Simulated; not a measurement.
# LiH (Fm-3m): phonons and vibrational spectra, part 2 of 2

Aim: the vibrations of LiH (Fm-3m), their spectra, and whether the structure is stable.

DFT PBE, scalar-relativistic, plane waves, PAW.

So far. Step 3 (Relaxing to small forces for the phonons): The forces vanish by symmetry and the pressure is 0.007 GPa, within the tolerances set. The cell now holds 8.04 Å³/atom. The relaxed cell has a = 4.007 Å (conventional setting).

The database entry behind the starting cell differs from later determinations by our own check (the deuteride, about 0.2 % short), so it need not match the best structure at ambient conditions.

### 4. Zone-centre response

The zone centre is the only wavevector solved here; it holds the modes that light can see, as far as symmetry allows. The response to a homogeneous field gives the Born charges and the dielectric tensor.

input.yaml reads:

```yaml
crystal:
  lattice:
    - [0.0, 2.0033987019, 2.0033987019]
    - [2.0033987019, 0.0, 2.0033987019]
    - [2.0033987019, 2.0033987019, 0.0]
  atoms:
    - { symbol: Li, position: [0.0, 0.0, 0.0] }
    - { symbol: H, position: [0.5, 0.5, 0.5] }
kpoints:
  mp_grid: { grid: [10, 10, 10] }
hamiltonian:
  xc: pbe
scf:
  occupations: { method: fixed }
output:
  eigenvalues: true
phonons:
  method: dfpt
  dielectric: true
  rigid_motions: translations
```

Run with:

```console
$ dft run input.yaml --threads 4 --pin off --max-ram 7168MiB --backend cpu --events-out ev --progress --plain --runs-dir out
```

Numbers of over 12 decimals in the logs are rounded to 6 here.

What it wrote:

```text
[...]
Crystal: 2 atoms, lattice volume = 16.082 Å³
Basis set: ecut = 420 eV, 331 PW (Γ), exchange–correlation on 40×40×40 points (8 copies of the dense FFT grid, shifted against one another)
Bands: 6, of which v1, the nominal top of the filled ones, is band 2 counted from 1 (1 counted from 0)
Symmetry: 48 space group operations
k-points: 102 of 1000 (irreducible under 8 space group operations, time reversal used)
[...]
SCF iter   1: F=—  HF=-221.391671 eV  |F-HF|=—  |Δ(HF+E_count)|=         —  Δρ=9.49e-4  dr2=6.72e-5  ethr=1.77e-3  ⟨swp⟩=3.6  Hψ=4271  notcnv=0  defer=178
[...]
SCF iter   6: F=-221.391733 eV  HF=-221.391733 eV  |F-HF|=2.84e-14  |Δ(HF+E_count)|=  2.42e-11  Δρ=8.75e-8  dr2=1.27e-12  ethr=1.02e-12  ⟨swp⟩=4.0  Hψ=3187  notcnv=0
SCF 1 converged in 6 iterations: F = -221.391733 eV  dr2 = 1.27e-12
[...]
NSCF: frozen V_eff on 2 k-points
DFPT response loops at Γ: preconditioner auto → none (the input reference at scf.mixing.eps_inf says where Resta's filter doesn't serve); β = 0.50; Broyden in place of MSR1
── the response to a field inside a basis, on 14×14×14 k-points: an SCF that follows is theirs, and a resumed run solves both again ──
Bands: 3, of which v1, the nominal top of the filled ones, is band 2 counted from 1 (1 counted from 0)
k-points: 280 of 2744 (irreducible under 12 space group operations)
[...]
Eigensolver: Dense (280 Hₖ)
SCF iter   1: F=—  HF=-221.392260 eV  |F-HF|=—  |Δ(HF+E_count)|=         —  Δρ=2.75e-4  dr2=1.57e-6  ethr=1.00e-1
[...]
SCF iter   3: F=-221.392265 eV  HF=-221.392265 eV  |F-HF|=4.25e-9  |Δ(HF+E_count)|=   1.36e-6  Δρ=7.42e-6  dr2=1.13e-9  ethr=9.38e-9
SCF 1 converged in 3 iterations: F = -221.392265 eV  dr2 = 1.13e-9
[...]
SCF converged after 6 iterations
Free energy (F): -221.391733 eV
[...]
Internal energy: -221.391733 eV  (E = F + TS)
E sigma→0 (E₀):  -221.391733 eV
Fermi energy:    0.742901 eV
[...]
--- Band table (eV; the first three rows and the last of 102) ---
[...]
--- Phonons (Γ-DFPT): 2 representative perturbations + reference, on 102 of 1000 k-points (Σ response iterations 7) ---
  k mesh reduced under 8 symmetry operations, with k and −k counted as one. Each operation leaves every solved perturbation unchanged. A smaller set is not considered because the run solves the response to a homogeneous field
  ASR residual: 3.535e-5 → 0.000e0 eV/Å²; symmetrization residual: 1.808e-7 eV/Å²
  ASR residual per site (eV/Å²): 5.34e-6 3.53e-5
  Γ frequencies (cm⁻¹): 0.00 0.00 0.00 585.10 585.10 585.10
  ε∞ (high-frequency dielectric tensor):
        4.379691     0.000000    -0.000000
        0.000000     4.379691    -0.000000
       -0.000000    -0.000000     4.379691
  ε⁰ (static dielectric tensor: ions relaxed, cell fixed):
       14.930710     0.000000     0.000000
        0.000000    14.930710     0.000000
        0.000000     0.000000    14.930710
  ε⁰ − ε∞ (ionic part):
       10.551019     0.000000     0.000000
        0.000000    10.551019     0.000000
        0.000000     0.000000    10.551019
  softest optical mode at Γ: 585.10 cm⁻¹; the repairs (sum rule, projections) moved no ω² at Γ by more than (3.13 cm⁻¹)²
  Born effective charges Z* (e; rows j = field, columns β = displacement):
    site 0:
         1.01932    0.00000    0.00000
         0.00000    1.01932   -0.00000
         0.00000    0.00000    1.01932
    site 1:
        -1.01932   -0.00000   -0.00000
        -0.00000   -1.01932    0.00000
        -0.00000   -0.00000   -1.01932
  Z* charge neutrality: 3.551e-4 e pre-enforcement
  solved inside a basis spanned on kpoints, on 14×14×14 k-points, its susceptibility summed on 16×16×16: ε∞ is read to err by 1.1e-2, Z* by 4.4e-3 e (field_mesh: kpoints solves on kpoints); Z* is corrected for what the basis lacks
  optical modes at Γ without the LO–TO term, one row a degenerate level:
      ω (cm⁻¹)  modes    IR ((D/Å)²/amu)
        585.10      3            81.7042
  optical modes at Γ + LO–TO along q̂ = [1.0000, 0.0000, 0.0000]:
      ω (cm⁻¹)  modes    IR ((D/Å)²/amu)
        585.10      2            54.4694
       1080.31      1            27.2347
  optical modes at Γ + LO–TO along q̂ = [0.0000, 1.0000, 0.0000]:
      ω (cm⁻¹)  modes    IR ((D/Å)²/amu)
        585.10      2            54.4694
       1080.31      1            27.2347
  optical modes at Γ + LO–TO along q̂ = [0.0000, 0.0000, 1.0000]:
      ω (cm⁻¹)  modes    IR ((D/Å)²/amu)
        585.10      2            54.4694
       1080.31      1            27.2347
```

Wall time 8.7 s (4 threads of Arm Neoverse N1, shared host); peak memory 0.41 GiB; 19 s of CPU time.

This step gave:

```
sum-rule residual before enforcement                    : 3.53e-5 eV/Å²
miss of the charge sum rule                             : 3.55e-4 e
estimated error of the dielectric tensor                : 0.01147
estimated error of the Born charges                     : 0.004402 e
point group                                             : m-3m
highest optical mode at the zone centre (no LO-TO term) : 585.1 cm⁻¹
lowest optical zone-centre mode                         : 585.1 cm⁻¹
mean high-frequency dielectric constant                 : 4.380
largest Born charge (third of the trace)                : 1.019 e
mean static dielectric constant                         : 14.93
top of the zone-centre spectrum with the field          : 1080 cm⁻¹
```

Without the LO-TO term. Patterns of degenerate modes are one choice out of their space. The modes at Γ (shares of kinetic energy by element, %):

| mode | frequency (cm⁻¹) | symmetry | Li % | H % |
| --- | --- | --- | --- | --- |
| 1 | 0.0 | acoustic | 87 | 13 |
| 2 | 0.0 | acoustic | 87 | 13 |
| 3 | 0.0 | acoustic | 87 | 13 |
| 4 | 585.1 | T1u | 13 | 87 |
| 5 | 585.1 | T1u | 13 | 87 |
| 6 | 585.1 | T1u | 13 | 87 |

Displacements in mode 6 (585.1 cm⁻¹), the largest set to 1:
```
Li1  0.00  0.00 -0.15
H2   0.00  0.00  1.00
```

Optical modes at the zone centre, without and with the macroscopic field of the longitudinal modes; each column is sorted by frequency, so a row need not hold one and the same mode. Modes with and without the field, by row:

| rank among optical modes | no field (cm⁻¹) | q along (1, 0, 0) (cm⁻¹) |
| --- | --- | --- |
| 1 | 585.1 | 585.1 |
| 2 | 585.1 | 585.1 |
| 3 | 585.1 | 1080 |

Born charge (rows field, columns displacement) (e), principal values of the symmetric part by kind of site:

| atom | atoms with these values | low | middle | high | mean |
| --- | --- | --- | --- | --- | --- |
| Li1 | 1 | 1.02 | 1.02 | 1.02 | 1.02 |
| H2 | 1 | -1.02 | -1.02 | -1.02 | -1.02 |

In full for Li1:

```
1.02 0.00 0.00
0.00 1.02 0.00
0.00 0.00 1.02
```

High-frequency dielectric tensor:

```
4.38 0.00 0.00
0.00 4.38 0.00
0.00 0.00 4.38
```

Static dielectric tensor (ions relaxed, fixed cell):

```
14.93  0.00  0.00
 0.00 14.93  0.00
 0.00  0.00 14.93
```

Transverse modes. Lines of the infrared spectrum (strongest = 100):

| position (cm⁻¹) | label | relative intensity |
| --- | --- | --- |
| 585 | T1u | 100 |

Before it was imposed, the acoustic sum rule was missed by 3.5e-5 eV/Å² and the charge sum rule by 3.6e-4 e. Small misses are needed for a sound result but don't prove that mesh and cutoff are converged. The lowest optical mode is real, 585 cm⁻¹.

### 5. What came out

| Item | Value |
| --- | --- |
| space group after relaxation (within 0.01 Å) | Fm-3m |
| volume per atom | 8.04 Å³ |
| gap on the k-mesh | 2.98 eV |
| highest optical mode at the zone centre (no LO-TO term) | 585 cm⁻¹ |
| top of the zone-centre spectrum with the field | 1080 cm⁻¹ |
| lowest optical zone-centre mode | 585 cm⁻¹ |
| mean high-frequency dielectric constant | 4.38 |
| mean static dielectric constant | 14.9 |
| largest Born charge (third of the trace) | 1.02 e |
| imaginary modes at Γ (the only wavevector solved) | none |

**Reading.** The structure is stable against zone-centre distortions, since no mode there is imaginary; other wavevectors were not solved, so zone-boundary instabilities are untested. Without the field, the optical modes at Γ form one degenerate level at 585 cm⁻¹. No dispersion was computed. The highest mode in this list at Γ, 585.1 cm⁻¹, is mostly motion of H (87 % of the kinetic energy). With the macroscopic field of the longitudinal modes the top of the zone-centre spectrum lies at 1080 cm⁻¹, against 585 cm⁻¹ without it. Lattice motion raises the mean dielectric constant from 4.380 to 14.93. The strongest infrared line is at 585 cm⁻¹. These are harmonic frequencies at zero temperature: anharmonic shifts, linewidths and thermal expansion are left out.

[Logs are printed without paths, hosts, clocks, repeated set-up lines and the standing remarks that a program may print on its own settings, such as how far it seeks lower states.]

[Hosts, paths, dates, database ids (printed as entryN), source tags and the programs' standing remarks are cut or masked in the printed files.]
